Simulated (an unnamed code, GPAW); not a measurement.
# Optical response of a layer of ZrBr (model structure)

A sheet has no bulk dielectric constant, so the results for ZrBr (model structure) are given per area. The cell was made here by substitution or stacking, whether or not such a phase is known. The cell is first relaxed with the unnamed code.

Program: GPAW 26.7.0. Level of theory: DFT, LDA, plane-wave PAW (GPAW data sets), scalar-relativistic, RPA, optical limit. Results are calculated unless marked as measured.

Most raw output is cut from this account.

### Step 1. Set-up

The cell holds 4 atoms: 2 Zr and 2 Br. Cell: a = 3.609 Å, b = 3.609 Å, c = 38.384 Å, α = 90.0°, β = 90.0°, γ = 60.0°. All Cl replaced by Br in a single layer of ZrCl. Vacuum lies along c. The height across the vacuum is the one that the program set for its solve, not the one typed.

### Step 2. Relaxation

Spectra hang on bond lengths, so the cell is first brought to its minimum.

This step: DFT, LDA, plane-wave PAW, default files, scalar-relativistic, relaxation (unnamed code).

Input file input.yaml:

```yaml
crystal:
  lattice:
    - [3.6094296019, 0.0, 0.0]
    - [1.8047148009, 3.1258577284, 0.0]
    - [0.0, 0.0, 22.888944]
  atoms:
    - { symbol: Zr, position: [0.3333333333, 0.3333333333, 0.54816426] }
    - { symbol: Zr, position: [0.6666666667, 0.6666666667, 0.45183574] }
    - { symbol: Br, position: [0.0, 0.0, 0.34071272] }
    - { symbol: Br, position: [0.0, 0.0, 0.65928728] }
  periodic: [true, true, false]
kpoints:
  mp_grid: { grid: [7, 7, 1] }
scf:
  occupations: { method: fermi_dirac, width: 0.05 }
hamiltonian:
  xc: lda
output:
  forces: true
  stress: true
relax:
  f_tol: 0.02
  max_steps: 50
  cell: {}
```

Launch:

```console
dft run input.yaml --threads 1 --pin off --max-ram 4096MiB --backend cpu --events-out ev --progress --plain --runs-dir out
```

It took 36 s on 1 thread of Arm Neoverse V2, shared host; peak memory 0.5 GiB.

With the open boundary the program solves in a cell lengthened to 38.4 Å along the normal; volumes below are of that cell.

Relaxation path:

```
step  energy less that of the first step (eV)  largest force component (eV/Å)  volume (Å³)
   1                                   0.0000                          3.0810       433.07
   2                                  -1.6234                          2.0437       425.74
   3                                  -2.3801                          1.1614       417.06
   4                                  -2.7971                          0.8010       403.31
   5                                  -2.8726                          0.1066       393.67
   6                                  -2.8760                          0.0489       393.08
   7                                  -2.8763                          0.0051       394.11
  8*                                  -2.8748                          0.0052       394.11
```

Relaxation steps marked * repeat the geometry before them on a plane-wave basis chosen anew for their cell, so energy and pressure can jump there.

The run keeps the 12 symmetry operations that it works with, so distortions that break them were not tested.

```
cell as run  before  after  change
      a (Å)   3.609  3.443  -4.6 %
      b (Å)   3.609  3.443  -4.6 %
```

The atoms that moved most (Å, along periodic axes as changes of fractional coordinates times the final cell, across vacuum about the mean position):

```
atom     dx     dy      dz  length
 Br4  0.000  0.000  -0.628   0.628
 Br3  0.000  0.000   0.628   0.628
 Zr2  0.000  0.000  -0.059   0.059
 Zr1  0.000  0.000   0.059   0.059
```

The relaxed structure:

```cif
data_structure
_symmetry_space_group_name_H-M 'P 1'
_symmetry_Int_Tables_number 1
_cell_length_a 3.4433
_cell_length_b 3.4433
_cell_length_c 38.3837
_cell_angle_alpha 90.000
_cell_angle_beta 90.000
_cell_angle_gamma 60.000
_cell_volume 394.11
loop_
_atom_site_label
_atom_site_type_symbol
_atom_site_fract_x
_atom_site_fract_y
_atom_site_fract_z
_atom_site_occupancy
Zr1 Zr 0.33333 0.33333 0.32842 1
Zr2 Zr 0.66667 0.66667 0.26790 1
Br3 Br 0.00000 0.00000 0.21953 1
Br4 Br 0.00000 0.00000 0.37679 1
```

The relaxation ends with a largest force component of 0.0052 eV/Å.

### Step 3. Ground state

First the ground state: is it a metal or has it a gap?

This step: DFT, LDA, plane-wave PAW (GPAW data sets), scalar-relativistic, ground state (GPAW 26.7.0).

The cell differs from the one that the last finished run ended in (c 38.384 → 22.889 Å).

Input file gs.py:

```python
from ase import Atoms
from ase.dft.bandgap import bandgap
from gpaw import GPAW, PW, FermiDirac

atoms = Atoms(['Zr', 'Zr', 'Br', 'Br'],
              cell=[[3.443270705410, 0.000000000000, 0.000000000000],
                    [1.721635352705, 2.981959902992, 0.000000000000],
                    [0.000000000000, 0.000000000000, 22.888944000000]],
              scaled_positions=[[0.333333333333, 0.333333333333, 0.550743178300],
                                [0.666666666667, 0.666666666667, 0.449256821700],
                                [0.000000000000, 1.000000000000, 0.368143810500],
                                [1.000000000000, 0.000000000000, 0.631856189500]],
              pbc=[True, True, False])
atoms.calc = GPAW(mode=PW(400), xc='LDA', kpts={'size': (8, 8, 1), 'gamma': True},
                  occupations=FermiDirac(0.05), maxiter=150, txt='gs.txt')
print('energy (eV)', atoms.get_potential_energy())
print('Fermi level (eV)', atoms.calc.get_fermi_level())
print('valence electrons', atoms.calc.get_number_of_electrons())
print('gap (eV)', bandgap(atoms.calc, output=None)[0])
print('direct gap (eV)', bandgap(atoms.calc, direct=True, output=None)[0])
atoms.calc.write('gs.gpw')
```

Launch:

```console
OMP_NUM_THREADS=1 python gs.py
```

Numbers from this step:

| Item | Value |
| --- | --- |
| energy | -24.68 eV |
| Fermi energy | 0.8633 eV |
| electrons | 38 |

There are states at the Fermi level within the smearing, so the occupations stay smeared and the carriers get a Drude term.

### Step 4. Bands for the response

The response needs many more empty bands than the density does.

This step: DFT, LDA, plane-wave PAW (GPAW data sets), scalar-relativistic, bands at fixed density (GPAW 26.7.0).

Input file nscf.py:

```python
from ase.dft.bandgap import bandgap
from gpaw import GPAW, FermiDirac

calc = GPAW('gs.gpw').fixed_density(kpts={'size': (30, 30, 1), 'gamma': True}, nbands=68, convergence={'bands': 62},
                                    occupations=FermiDirac(0.05), txt='nscf.txt')
print('gap (eV)', bandgap(calc, output=None)[0])
print('direct gap (eV)', bandgap(calc, direct=True, output=None)[0])
print('top band over the Fermi level (eV)', min(calc.get_eigenvalues(kpt=k)[61] for k in range(len(calc.get_ibz_k_points()))) - calc.get_fermi_level())
calc.write('full.gpw', mode='all')
```

Launch:

```console
OMP_NUM_THREADS=1 python nscf.py
```

### Step 5. Dielectric function, RPA

Transitions between filled and empty bands, summed over the zone, give the optical response, so mesh, band count and broadening shape it.

The induced potential is part of this response.

This step: DFT, LDA, plane-wave PAW (GPAW data sets), scalar-relativistic, RPA, optical limit (GPAW 26.7.0).

Input file df.py:

```python
from gpaw.response.df import DielectricFunction

df = DielectricFunction('full.gpw', frequencies={'type': 'nonlinear', 'domega0': 0.03, 'omega2': 8},
                        ecut=50,
                        eta=0.2,
                        nbands=62,
                        truncation='2D',
                        rate=0.03,
                        txt='df.txt')
for direction in ['x', 'z']:
    df.get_polarizability(xc='RPA', direction=direction, filename=f'df_{direction}.csv')
```

Launch:

```console
OMP_NUM_THREADS=1 python df.py
```

Numbers from this step:

* strongest absorbance peak: 2.952 eV
* peak absorbance: 15.32 %

Some rows of df_x.csv (energy; Re and Im without local fields; Re and Im with them):

```text
0.000000, 1228.204103, 0.000000, 1227.511090, 0.000000
0.460735, 6.721058, 6.851188, 6.140728, 6.657935
0.943989, 7.141899, 5.536884, 6.650210, 5.361085
1.451455, 6.566423, 5.561275, 5.971752, 5.338513
1.984998, 6.238689, 5.458940, 5.543389, 4.818924
2.546682, 6.492731, 7.466115, 6.539215, 6.449128
3.138794, -0.268218, 7.376639, 0.544376, 8.196703
3.763875, 1.687778, 3.910795, 1.316255, 4.065179
4.424758, 1.979307, 6.111080, 1.883750, 5.919022
5.124608, 0.290966, 5.213172, 0.047816, 5.303770
5.866977, -0.086000, 3.737989, -0.451313, 3.677284
6.655862, -0.563121, 3.387125, -0.867695, 3.340187
7.495775, -0.389128, 2.475333, -0.718477, 2.242670
8.391833, 0.022969, 2.616342, -0.342642, 2.352268
9.349861, -0.297111, 3.115886, -0.437572, 2.514416
10.376517, -0.517733, 2.959043, -0.611350, 2.261794
11.479449, -1.197078, 2.175731, -1.058182, 1.710664
12.667487, -1.185204, 1.791871, -0.901162, 1.302265
13.950874, -1.435147, 1.401302, -0.879233, 1.243693
15.341572, -1.243253, 0.767739, -0.975454, 0.831729
```

Table of absorbance of the free sheet, E ∥ x by photon energy; read off at these points:

```
photon energy (eV)  absorbance of the free sheet, E ∥ x (%)
              0.50                                     2.04
              1.00                                     3.27
              1.50                                     4.81
              2.00                                     5.75
              2.50                                     8.90
              2.94                                     15.3
              3.00                                     15.2
              3.50                                     9.67
              4.00                                     9.38
              4.50                                     14.4
              5.00                                     14.6
              5.17                                     14.7
              5.50                                     13.2
              6.00                                     12.3
              6.28                                     13.3
              6.50                                     12.9
              7.00                                     11.7
              7.50                                     9.64
              8.00                                     10.1
              8.50                                     10.9
              9.00                                     12.1
              9.50                                     12.8
             10.00                                     12.0
             10.50                                     13.1
             11.00                                     12.5
             11.50                                     11.0
             12.00                                     10.5
             12.50                                     9.70
             13.00                                     9.66
             13.50                                     10.1
             14.00                                     9.93
             14.50                                     9.73
             15.00                                     8.51
             15.50                                     7.36
             16.00                                     7.42
```

Im polarisability per area against photon energy; read off at these points:

```
photon energy (eV)  E ∥ x (Å)  E ∥ z (Å)
              0.50       6.55    0.00116
              1.00       5.31    0.00254
              1.50       5.30    0.00455
              2.00       4.80    0.00541
              2.50       6.17    0.00798
              2.90       9.76     0.0124
              3.00       9.45     0.0137
              3.50       4.82     0.0178
              4.00       4.08     0.0190
              4.50       5.93     0.0229
              5.00       5.42     0.0355
              5.50       4.38     0.0580
              6.00       3.69     0.0578
              6.50       3.60     0.0591
              7.00       3.00     0.0577
              7.50       2.24     0.0626
              8.00       2.21     0.0695
              8.50       2.28     0.0897
              9.00       2.42      0.133
              9.50       2.45      0.180
             10.00       2.16      0.210
             10.50       2.26      0.244
             11.00       2.06      0.236
             11.50       1.70      0.187
             12.00       1.55      0.204
             12.50       1.36      0.236
             13.00       1.30      0.330
             13.50       1.31      0.368
             14.00       1.24      0.416
             14.50       1.17      0.462
             15.00      0.978      0.578
             15.50      0.808      0.646
             16.00      0.790      0.648
```

Table of Re polarisability per area by photon energy:

```
photon energy (eV)  E ∥ x (Å)  E ∥ z (Å)
                 1       6.67      0.585
                 2       5.56      0.591
                 3       2.09      0.604
                 4       2.20      0.615
                 5      0.288      0.641
                 6     -0.242      0.642
                 7      -1.02      0.662
                 8     -0.199      0.707
                 9     -0.181      0.773
                10     -0.674      0.753
                11      -1.00      0.708
                12      -1.03      0.795
                13     -0.821      0.876
                14     -0.878      0.891
                15      -1.05      0.944
                16     -0.880      0.854
```

The most distinct maxima of the Im polarisability per area (E ∥ x) lie at 2.90 and 4.47 eV, the highest at 2.90 eV.

### Step 6. Summary of results

- strongest absorbance peak: 2.95 eV
- peak absorbance: 15.3 %

**Reading.** At this level (LDA, RPA) the ZrBr sheet is metallic or nearly so and absorbs 6.6 % of green light at normal incidence. In the base run the highest peak of the absorbance, the carriers’ rise at the lowest energies apart, is 15.3 % of normally incident light, at 2.95 eV (E ∥ x, up to 16 eV). The carriers' damping of 0.03 eV is typed, not computed; it shapes the response at the lowest energies. The run has no spin polarisation; magnetic order or correlation, untested here, could change the spectrum. The sum runs over mesh points, so small or evenly spaced maxima can still be ripples of the mesh. The curves end at 16 eV, about where the summed bands run out. GPAW gives the polarisability directly, with the Coulomb interaction cut off across the sheet. In this version of GPAW the matrix elements of the optical limit are incomplete, which can lower ε − 1 by up to a tenth where first-row anions or d states rule, and shift it by more in d metals. GPAW's carrier term has the form −ωp²/(ω + i·rate)², which damps like twice the rate and fails at low energy, so the curves leave the lowest energies out.

[Machine, clock and banner lines and Python warnings are left out of the logs.]

[Logs are printed without paths, hosts, clocks, repeated set-up lines and the standing remarks that a program may print on its own settings, such as how far it seeks lower states.]

[Hosts, paths, dates, database ids (printed as entryN), source tags and the programs' standing remarks are cut or masked in the printed files.]
